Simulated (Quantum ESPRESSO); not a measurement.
## EuCd2As2: parallel and opposed starts: start 2: antiferro q=(0,1/2,0) +−

Quantum ESPRESSO 7.5; PBE with U = 6 eV on Eu f (atomic projectors); plane waves with SSSP 1.3 efficiency PBE potentials, no spin-orbit coupling.

The cell is doubled to 10 atoms to hold this order. The wavevector q is in fractions of the reciprocal vectors of the crystal's primitive cell, as the cells of these inputs are built from it; moments change sign between cells as cos(2π q·R).

Input file pw.in:

```
&CONTROL
  calculation = 'scf'
  prefix = 'pwscf'
  outdir = './tmp'
  pseudo_dir = './pseudo'
  disk_io = 'nowf'
/
&SYSTEM
  ibrav = 0
  celldm(1) = 8
  nat = 10
  ntyp = 4
  ecutwfc = 60
  ecutrho = 480
  nbnd = 66
  occupations = 'smearing'
  smearing = 'fd'
  degauss = 0.00367493
  nspin = 2
  starting_magnetization(1) = 0.4118
  starting_magnetization(2) = -0.4118
  starting_magnetization(3) = 0
  starting_magnetization(4) = 0
/
&ELECTRONS
  conv_thr = 2d-08
  electron_maxstep = 150
  mixing_beta = 0.3
/
ATOMIC_SPECIES
Eu1   151.9640 Eu.paw.z_17.atompaw.wentzcovitch.v1.2.upf
Eu2   151.9640 Eu.paw.z_17.atompaw.wentzcovitch.v1.2.upf
Cd    112.4140 Cd.pbe-dn-rrkjus_psl.0.3.1.UPF
As     74.9216 As.pbe-n-rrkjus_psl.0.2.UPF
CELL_PARAMETERS alat
   1.0559718350238    0.0000000000000    0.0000000000000
  -1.0559718350238    1.8289968696373    0.0000000000000
   0.0000000000000    0.0000000000000    1.7190760580896
ATOMIC_POSITIONS crystal
Eu1     0.0000000000    0.0000000000    0.0000000000
Eu2     0.0000000000    0.5000000000    0.0000000000
Cd      0.6666666700    0.1666666650    0.3652425000
Cd      0.6666666700    0.6666666650    0.3652425000
Cd      0.3333333300    0.3333333350    0.6347575000
Cd      0.3333333300    0.8333333350    0.6347575000
As      0.6666666700    0.1666666650    0.7557379500
As      0.6666666700    0.6666666650    0.7557379500
As      0.3333333300    0.3333333350    0.2442620500
As      0.3333333300    0.8333333350    0.2442620500
K_POINTS automatic
8 4 4 0 0 0
HUBBARD {atomic}
U Eu1-4f 6.0000
U Eu2-4f 6.0000
```

Run with:

```sh
> OMP_NUM_THREADS=1 mpirun -n 4 pw.x -nk 4 -in pw.in > pw.out
```

Q: Predict the spin moment in the atom's sphere.

By Hund's rule a half-filled 4f shell holds seven parallel spins, so Eu carries about 7 μB. Opposed moments of equal size cancel, so the cell has no net moment. Symmetry leaves 3 kinds of site among the 10 atoms, and equivalent atoms carry values of equal size.

Spin density in the bc plane at fractional x = 0.333, with atoms of Cd and As within 0.2 Å of it.

Valence density in the bc plane at fractional x = 0.333, with atoms of Cd and As within 0.2 Å of it. It is the smooth field of the valence electrons, not physical close to the nuclei.

Spin moment in the atom's sphere by atom:

| atom | spin moment in the atom's sphere (μB) |
| --- | --- |
| Eu1 | 6.90 |
| Eu2 | -6.90 |

Read from the output:

| Item | Value |
| --- | --- |
| magnetization | 0 μB |
| absolute magnetization | 14.28 μB |
| final state | antiferromagnetic |

Values in units of 1e-2 e/Å³, 11 rows by 16 columns, each cell a mean:
```
 1.4  2.1  1.4  0.6  0.2 -0.1 -0.3 -0.6 -1.4 -2.1 -1.4 -0.6 -0.2  0.1  0.3  0.6
 0.6  0.9  0.7  0.3  0.1  0.0 -0.2 -0.3 -0.6 -0.9 -0.7 -0.3 -0.1  0.0  0.2  0.3
 0.2  0.2  0.1  0.0  0.0  0.0  0.0 -0.1 -0.2 -0.2 -0.1  0.0  0.0  0.0  0.0  0.1
 0.0  0.0 -0.1 -0.1  0.0  0.0  0.0  0.0  0.0  0.0  0.1  0.1  0.0  0.0  0.0  0.0
 0.0  0.0 -0.1 -0.1  0.0  0.0  0.0  0.0  0.0  0.0  0.1  0.1  0.0  0.0  0.0  0.0
 0.0  0.0  0.0  0.0  0.0  0.0  0.0 -0.1  0.0  0.0  0.0  0.0  0.0  0.0  0.0  0.1
 0.0  0.0  0.0  0.1  0.0 -0.1 -0.1 -0.1  0.0  0.0  0.0 -0.1  0.0  0.1  0.1  0.1
 0.1  0.1  0.1 -0.1 -0.2 -0.1  0.1  0.0 -0.1 -0.1 -0.1  0.1  0.2  0.1 -0.1  0.0
 0.3  0.3  0.3  0.0 -0.1  0.1  0.3  0.0 -0.3 -0.3 -0.3  0.0  0.1 -0.1 -0.3  0.0
 0.7  0.9  0.7  0.4  0.2  0.2  0.0 -0.4 -0.7 -0.9 -0.7 -0.4 -0.2 -0.2  0.0  0.4
 1.5  2.2  1.4  0.6  0.2  0.0 -0.3 -0.7 -1.5 -2.2 -1.4 -0.6 -0.2  0.0  0.3  0.7
```
Columns run along b (8.9 Å), rows up along c (7.3 Å). Atoms in or near the plane, at fractional coordinates: Cd at (0.33, 0.63), Cd at (0.83, 0.63), As at (0.33, 0.24), As at (0.83, 0.24).

Values in e/Å³, 11 rows by 16 columns, each cell a mean:
```
 0  0  0  0  0  0  0  0  0  0  0  0  0  0  0  0
 0  0  0  0  0  0  0  0  0  0  0  0  0  0  0  0
 0  0  0  0  0  1  0  0  0  0  0  0  0  1  0  0
 0  0  0  0  3 10  3  0  0  0  0  0  3 10  3  0
 0  0  0  0  2  7  2  0  0  0  0  0  2  7  2  0
 0  0  0  0  0  1  0  0  0  0  0  0  0  1  0  0
 0  0  0  0  0  0  0  0  0  0  0  0  0  0  0  0
 0  0  0  0  0  0  0  0  0  0  0  0  0  0  0  0
 0  0  0  0  0  0  0  0  0  0  0  0  0  0  0  0
 0  0  0  0  0  0  0  0  0  0  0  0  0  0  0  0
 0  0  0  0  0  0  0  0  0  0  0  0  0  0  0  0
```
Columns run along b (8.9 Å), rows up along c (7.3 Å). Atoms in or near the plane, at fractional coordinates: Cd at (0.33, 0.63), Cd at (0.83, 0.63), As at (0.33, 0.24), As at (0.83, 0.24).

Measured cost of this study's runs, whether or not they are used above (Quantum ESPRESSO's pw.x, SCF, EuCd2As2, cutoff 816.3 eV), all on 4 MPI ranks of Arm Neoverse V1, shared host:

| level | atoms | k-mesh | wall time |
| --- | --- | --- | --- |
| PBE+U, spin-polarised | 5 | 8×8×4 | 3.2 min |
| PBE+U, spin-polarised | 10 | 8×4×4 | 15 min |
| PBE+U | 5 | 8×8×4 | 8.2 min |

[Logs and program files are shortened in this print: banners, set-up blocks, solver, clock and traceback lines can be left out without a mark of their own.]

[Logs are printed without paths, hosts, clocks, repeated set-up lines and the standing remarks that a program may print on its own settings, such as how far it seeks lower states.]

[Hosts, paths, dates, database ids (printed as entryN), source tags and the programs' standing remarks are cut or masked in the printed files.]

[Where a cell is said to come from a database of computed structures, the database is the Materials Project.]
